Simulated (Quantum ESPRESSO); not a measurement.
# Monolayer H-MoS2: surface electronic structure, part 2 of 10

How far below the vacuum do the levels of monolayer H-MoS2 lie, and where along the normal do they sit?

What experiments report for this system:
- Band energy, valence band maximum at K above that at Gamma: 0.16 eV (scanning tunnelling spectroscopy; monolayer grown on HOPG; 77 K; Difference of STS thresholds assigned to K and Gamma; monolayer on graphite). “Determination of band alignment in the single-layer MoS2/WSe2 heterojunction”, 2015, pmc:4518320.
- Spin–orbit splitting, valence band splitting at K: 144 meV (ARPES, EDC fit, hv=31 eV; MBE-grown epitaxial monolayer islands on graphene/Ir(111); 20 K; From a fit to the energy distribution curve at K; supported on graphene/Ir(111)). “Narrow photoluminescence peak of epitaxial MoS2 on graphene/Ir(111)”, 2018, arxiv:1809.01886.
- Work function, bare monolayer, from secondary electron cutoff: 4.5 eV (UPS secondary electron cutoff; CVD monolayer on sapphire, annealed in vacuum; CVD monolayer on sapphire, annealed at 300 °C; work function depends on doping and residual contamination). “Type‐I Energy Level Alignment at the PTCDA—Monolayer MoS2 Interface Promotes Resonance Energy Transfer and Luminescence Enhancement”, 2021, pmc:8224443.

Quantum ESPRESSO 7.5; DFT, PBE, plane waves, ultrasoft GBRV pseudopotentials, scalar-relativistic (the session's first sound run).

So far. Step 2 (The crystal that the slab is cut from: self-consistent …): At this level the gap is 0.96 eV on the k-mesh of the self-consistent run, which can miss the band edges.

### 3. The crystal that the slab is cut from: levels for the DOS

The levels for the density of states are solved on the fixed potential, without another SCF cycle.

Input file nscf.in:

```
&control
  calculation = 'nscf'
  prefix = 'pes'
  outdir = './tmp'
  pseudo_dir = './pp'
  verbosity = 'high'
/
&system
  ibrav = 0
  nat = 3
  ntyp = 2
  ecutwfc = 40.0
  ecutrho = 200.0
  occupations = 'smearing'
  nbnd = 25
  smearing = 'fd'
  degauss = 0.00147
/
&electrons
  conv_thr = 3e-09
  mixing_beta = 0.5
  electron_maxstep = 120
  diago_full_acc = .true.
/
ATOMIC_SPECIES
Mo 95.9500 mo_pbe_v1.uspp.F.UPF
S 32.0600 s_pbe_v1.4.uspp.F.UPF
CELL_PARAMETERS angstrom
 1.580000000 0.912213425 6.150000000
 -1.580000000 0.912213425 6.150000000
 0.000000000 -1.824426851 6.150000000
ATOMIC_POSITIONS crystal
Mo 0.000000000 0.000000000 0.000000000
S 0.417000000 0.417000000 0.417000000
S 0.250000000 0.250000000 0.250000000
K_POINTS automatic
12 12 12 0 0 0
```

On the command line:

```console
OMP_NUM_THREADS=1 mpirun -n 8 pw.x -nk 8 -in nscf.in > nscf.out
```

Output:

```text
[banner, memory and clock lines left out]
Program PWSCF v.7.5 starts

          URL

     Atomic positions and unit cell read from directory:
     ./tmp/pes.save/

     Message from routine setup:
     using ibrav=0 with symmetry is DISCOURAGED, use correct ibrav instead

     G-vector sticks info

     bravais-lattice index     =            0
     lattice parameter (alat)  =      12.1224  a.u.
     unit-cell volume          =     358.9025 (a.u.)^3
     number of atoms/cell      =            3
     number of atomic types    =            2
     number of electrons       =        26.00
     number of Kohn-Sham states=           25
     kinetic-energy cutoff     =      40.0000  Ry
     charge density cutoff     =     200.0000  Ry
     Exchange-correlation=  SLA  PW   PBX  PBC
                           (   1   4   3   4   0   0   0)

     celldm(1)=  12.122418  celldm(2)=   0.000000  celldm(3)=   0.000000
     celldm(4)=   0.000000  celldm(5)=   0.000000  celldm(6)=   0.000000

     crystal axes: (cart. coord. in units of alat)
               a(1) = (   0.246301   0.142202   0.958704 )
               a(2) = (  -0.246301   0.142202   0.958704 )
               a(3) = (   0.000000  -0.284404   0.958704 )

     reciprocal axes: (cart. coord. in units 2 pi/alat)
               b(1) = (  2.030034  1.172041  0.347691 )
               b(2) = ( -2.030034  1.172041  0.347691 )
               b(3) = (  0.000000 -2.344081  0.347691 )

     PseudoPot. # 1 for Mo read from file:
     ./pp/mo_pbe_v1.uspp.F.UPF
     Pseudo is Ultrasoft + core correction, Zval = 14.0
     Generated by new atomic code, or converted to UPF format
     Using radial grid of  889 points,  6 beta functions with:
                l(1) =   0
                l(2) =   0
                l(3) =   1
                l(4) =   1
                l(5) =   2
                l(6) =   2
     Q(r) pseudized with  6 coefficients,  rinner =    1.000   1.000   1.000
                                                       1.000   1.000

     PseudoPot. # 2 for S  read from file:
     ./pp/s_pbe_v1.4.uspp.F.UPF
     Pseudo is Ultrasoft + core correction, Zval =  6.0
     Generated by new atomic code, or converted to UPF format
     Using radial grid of  907 points,  6 beta functions with:
                l(1) =   0
                l(2) =   0
                l(3) =   1
                l(4) =   1
                l(5) =   2
                l(6) =   2
     Q(r) pseudized with  8 coefficients,  rinner =    1.300   1.300   1.300
                                                       1.300   1.300

     atomic species   valence    mass     pseudopotential
     Mo               14.00    95.95000     Mo( 1.00)
     S                 6.00    32.06000     S ( 1.00)

      6 Sym. Ops. (no inversion) found

                                    s                        frac. trans.

      isym =  1     identity

 cryst.   s( 1) = (     1          0          0      )
                  (     0          1          0      )
                  (     0          0          1      )

 cart.    s( 1) = (  1.0000000 -0.0000000 -0.0000000 )
                  ( -0.0000000  1.0000000 -0.0000000 )
                  ( -0.0000000  0.0000000  1.0000000 )

      isym =  2     120 deg rotation - cryst. axis [0,0,1]

 cryst.   s( 2) = (     0          1          0      )
                  (     0          0          1      )
                  (     1          0          0      )

 cart.    s( 2) = ( -0.5000000 -0.8660254 -0.0000000 )
                  (  0.8660254 -0.5000000 -0.0000000 )
                  ( -0.0000000 -0.0000000  1.0000000 )

      isym =  3     120 deg rotation - cryst. axis [0,0,-1]

 cryst.   s( 3) = (     0          0          1      )
                  (     1          0          0      )
                  (     0          1          0      )

 cart.    s( 3) = ( -0.5000000  0.8660254  0.0000000 )
                  ( -0.8660254 -0.5000000 -0.0000000 )
                  ( -0.0000000 -0.0000000  1.0000000 )

      isym =  4     inv. 180 deg rotation - cart. axis [1,0,0]

 cryst.   s( 4) = (     0          1          0      )
                  (     1          0          0      )
                  (     0          0          1      )

 cart.    s( 4) = ( -1.0000000 -0.0000000 -0.0000000 )
                  ( -0.0000000  1.0000000 -0.0000000 )
                  ( -0.0000000  0.0000000  1.0000000 )

      isym =  5     inv. 180 deg rotation - cryst. axis [0,1,0]

 cryst.   s( 5) = (     1          0          0      )
                  (     0          0          1      )
                  (     0          1          0      )

 cart.    s( 5) = (  0.5000000  0.8660254  0.0000000 )
                  (  0.8660254 -0.5000000 -0.0000000 )
                  ( -0.0000000 -0.0000000  1.0000000 )

      isym =  6     inv. 180 deg rotation - cryst. axis [1,1,0]

 cryst.   s( 6) = (     0          0          1      )
                  (     0          1          0      )
                  (     1          0          0      )

 cart.    s( 6) = (  0.5000000 -0.8660254 -0.0000000 )
                  ( -0.8660254 -0.5000000 -0.0000000 )
                  ( -0.0000000 -0.0000000  1.0000000 )

   Cartesian axes

     site n.     atom                  positions (alat units)
         1        Mo     tau(   1) = (   0.0000000   0.0000000   0.0000000  )
         2        S      tau(   2) = (  -0.0000000  -0.0000000   1.1993393  )
         3        S      tau(   3) = (   0.0000000  -0.0000000   0.7190283  )

   Crystallographic axes

     site n.     atom                  positions (cryst. coord.)
         1        Mo     tau(   1) = (  0.0000000  0.0000000  0.0000000  )
         2        S      tau(   2) = (  0.4170000  0.4170000  0.4170000  )
         3        S      tau(   3) = (  0.2500000  0.2500000  0.2500000  )

     number of k points=   189  Fermi-Dirac smearing, width (Ry)=  0.0015
                       cart. coord. in units 2pi/alat
        k(    1) = (   0.0000000   0.0000000   0.0000000), wk =   0.0011574
        k(    2) = (   0.0000000  -0.1953401   0.0289743), wk =   0.0069444
        k(    3) = (   0.0000000  -0.3906802   0.0579486), wk =   0.0069444
        k(    4) = (   0.0000000  -0.5860203   0.0869229), wk =   0.0069444
        k(    5) = (   0.0000000  -0.7813604   0.1158971), wk =   0.0069444
        k(    6) = (   0.0000000  -0.9767005   0.1448714), wk =   0.0069444
        k(    7) = (   0.0000000   1.1720406  -0.1738457), wk =   0.0034722
        k(    8) = (  -0.1691695  -0.0976701   0.0579486), wk =   0.0069444
        k(    9) = (  -0.1691695  -0.2930102   0.0869229), wk =   0.0138889
        k(   10) = (  -0.1691695  -0.4883503   0.1158971), wk =   0.0138889
[...]
k =-0.3383 0.9767-0.0579 (  1540 PWs)   bands (ev):

[...]
k =-0.3383 0.7814-0.0290 (  1534 PWs)   bands (ev):

[...]
k =-0.3383 0.5860 0.0000 (  1528 PWs)   bands (ev):

[...]
k =-0.5075-0.2930 0.1738 (  1526 PWs)   bands (ev):

[...]
k =-0.5075-0.4884 0.2028 (  1531 PWs)   bands (ev):

[...]
k =-0.5075-0.6837 0.2318 (  1539 PWs)   bands (ev):

[...]
k =-0.5075 1.4651-0.0869 (  1546 PWs)   bands (ev):

[...]
k =-0.5075 1.2697-0.0579 (  1549 PWs)   bands (ev):

[...]
k =-0.5075 1.0744-0.0290 (  1547 PWs)   bands (ev):

[...]
k =-0.5075 0.8790 0.0000 (  1542 PWs)   bands (ev):

[...]
k =-0.6767-0.3907 0.2318 (  1531 PWs)   bands (ev):

[...]
k =-0.6767-0.5860 0.2608 (  1537 PWs)   bands (ev):

[...]
k =-0.6767 1.5627-0.0579 (  1545 PWs)   bands (ev):

[...]
k =-0.6767 1.3674-0.0290 (  1543 PWs)   bands (ev):

[...]
k =-0.6767 1.1720 0.0000 (  1554 PWs)   bands (ev):

[...]
k =-0.8458-0.4884 0.2897 (  1530 PWs)   bands (ev):

[...]
k =-0.8458 1.6604-0.0290 (  1543 PWs)   bands (ev):

[...]
k =-0.8458 1.4651 0.0000 (  1536 PWs)   bands (ev):

[...]
k = 1.0150 0.5860-0.3477 (  1538 PWs)   bands (ev):

[...]
k =-0.0000 0.0000 0.0869 (  1502 PWs)   bands (ev):

[...]
k =-0.0000-0.1953 0.1159 (  1505 PWs)   bands (ev):

[...]
k =-0.0000 1.3674-0.1159 (  1527 PWs)   bands (ev):

[...]
k =-0.0000 0.5860 0.0000 (  1532 PWs)   bands (ev):

[...]
k =-0.0000 0.3907 0.0290 (  1528 PWs)   bands (ev):

[...]
k =-0.1692 1.2697-0.0579 (  1534 PWs)   bands (ev):

[...]
k =-0.1692 1.0744-0.0290 (  1533 PWs)   bands (ev):

[...]
k =-0.1692 0.8790 0.0000 (  1535 PWs)   bands (ev):

[...]
k =-0.1692 0.6837 0.0290 (  1534 PWs)   bands (ev):

[...]
k =-0.1692 0.4884 0.0579 (  1528 PWs)   bands (ev):

[...]
k =-0.3383 1.5627-0.0579 (  1533 PWs)   bands (ev):

[...]
k =-0.3383 1.3674-0.0290 (  1541 PWs)   bands (ev):

[...]
k =-0.3383 1.1720 0.0000 (  1546 PWs)   bands (ev):

[...]
k =-0.3383 0.9767 0.0290 (  1538 PWs)   bands (ev):

[...]
k =-0.3383 0.7814 0.0579 (  1534 PWs)   bands (ev):

[...]
k =-0.3383 0.5860 0.0869 (  1533 PWs)   bands (ev):

[...]
k =-0.5075 1.6604-0.0290 (  1536 PWs)   bands (ev):

[...]
k =-0.5075 1.4651 0.0000 (  1546 PWs)   bands (ev):

[...]
k = 1.1842 0.6837-0.3187 (  1531 PWs)   bands (ev):

[...]
k = 1.1842 0.4884-0.2897 (  1542 PWs)   bands (ev):

[...]
k = 1.1842 0.2930-0.2608 (  1545 PWs)   bands (ev):

[...]
k = 1.1842 0.0977-0.2318 (  1544 PWs)   bands (ev):

[...]
k = 1.1842-0.0977-0.2028 (  1550 PWs)   bands (ev):

[...]
k = 1.1842-0.2930-0.1738 (  1546 PWs)   bands (ev):

[...]
k = 1.0150 0.5860-0.2608 (  1537 PWs)   bands (ev):

[...]
k = 1.0150 0.3907-0.2318 (  1543 PWs)   bands (ev):

[...]
k = 1.0150 0.1953-0.2028 (  1543 PWs)   bands (ev):

[...]
k = 1.0150-0.0000-0.1738 (  1534 PWs)   bands (ev):

[...]
k = 0.8458 0.4884-0.2028 (  1534 PWs)   bands (ev):

[...]
k = 0.8458 0.2930-0.1738 (  1540 PWs)   bands (ev):

[...]
k = 0.8458 0.0977-0.1449 (  1534 PWs)   bands (ev):

[...]
k = 0.6767 0.3907-0.1449 (  1525 PWs)   bands (ev):

[...]
k = 0.6767 0.1953-0.1159 (  1530 PWs)   bands (ev):

[...]
k = 0.5075 0.2930-0.0869 (  1529 PWs)   bands (ev):

[...]
k =-0.0000-0.3907 0.2318 (  1525 PWs)   bands (ev):

[...]
k =-0.0000-0.5860 0.2608 (  1528 PWs)   bands (ev):

[...]
k =-0.0000 1.5627-0.0579 (  1521 PWs)   bands (ev):

[...]
k =-0.0000 1.3674-0.0290 (  1527 PWs)   bands (ev):

[...]
k =-0.1692-0.0977 0.2318 (  1511 PWs)   bands (ev):

[...]
k =-0.1692-0.2930 0.2608 (  1524 PWs)   bands (ev):

[...]
k =-0.1692-0.4884 0.2897 (  1522 PWs)   bands (ev):

[...]
k =-0.1692 1.6604-0.0290 (  1527 PWs)   bands (ev):

[...]
k =-0.3383-0.1953 0.2897 (  1526 PWs)   bands (ev):

[...]
k =-0.3383-0.3907 0.3187 (  1521 PWs)   bands (ev):

[...]
k =-0.3383 1.3674 0.0579 (  1543 PWs)   bands (ev):

[...]
k =-0.3383 1.1720 0.0869 (  1543 PWs)   bands (ev):

[...]
k =-0.3383 0.9767 0.1159 (  1542 PWs)   bands (ev):

[...]
k =-0.5075-0.2930 0.3477 (  1528 PWs)   bands (ev):

[...]
k =-0.5075 1.8557 0.0290 (  1537 PWs)   bands (ev):

[...]
k =-0.5075 1.6604 0.0579 (  1536 PWs)   bands (ev):

[...]
k =-0.5075 1.4651 0.0869 (  1546 PWs)   bands (ev):

[...]
k =-0.5075 1.2697 0.1159 (  1553 PWs)   bands (ev):

[...]
k =-0.5075 1.0744 0.1449 (  1540 PWs)   bands (ev):

[...]
k = 1.3534 0.7814-0.2897 (  1535 PWs)   bands (ev):

[...]
occupation numbers
[...]
k = 1.3534 0.5860-0.2608 (  1539 PWs)   bands (ev):

[...]
occupation numbers
[...]
k = 1.3534 0.3907-0.2318 (  1545 PWs)   bands (ev):

[...]
occupation numbers
[...]
k = 1.3534 0.1953-0.2028 (  1554 PWs)   bands (ev):

[...]
occupation numbers
[...]
k = 1.3534-0.0000-0.1738 (  1554 PWs)   bands (ev):

[...]
23.9302

     occupation numbers
[...]
0.0000

          k = 1.1842 0.6837-0.2318 (  1531 PWs)   bands (ev):

[...]
26.2941

     occupation numbers
[...]
0.0000

          k = 1.1842 0.4884-0.2028 (  1542 PWs)   bands (ev):

[...]
26.1715

     occupation numbers
     1.0000   1.0000   1.0000   1.0000   1.0000   1.0000   1.0000   1.0000
     1.0000   1.0000   1.0000   1.0000   1.0000   0.0000   0.0000   0.0000
     0.0000   0.0000   0.0000   0.0000   0.0000   0.0000   0.0000   0.0000
     0.0000

          k = 1.1842 0.2930-0.1738 (  1548 PWs)   bands (ev):

   -50.3816 -24.7273 -24.5118 -24.4945  -1.7607  -1.6412   4.9072   5.1825
     6.4247   7.1447   7.9269   8.4941  10.1049  12.6112  13.5779  14.0522
    14.9245  17.3120  19.1993  19.9851  20.2040  21.0212  22.0208  24.5772
    25.0445

     occupation numbers
     1.0000   1.0000   1.0000   1.0000   1.0000   1.0000   1.0000   1.0000
     1.0000   1.0000   1.0000   1.0000   1.0000   0.0000   0.0000   0.0000
     0.000
```

Run time: 95 s. Hardware: 8 MPI ranks of Arm Neoverse N1, shared host; 13 min of CPU time.

(Part 2 of 10 ends here.)

[Logs are printed without paths, hosts, clocks, repeated set-up lines and the standing remarks that a program may print on its own settings, such as how far it seeks lower states.]

[Hosts, paths, dates, database ids (printed as entryN), source tags and the programs' standing remarks are cut or masked in the printed files.]

[Maps of the electrostatic potential energy from the unnamed code leave out the sawtooth potential of an applied field or a dipole correction, so their vacuum need not be flat; work functions include it.]
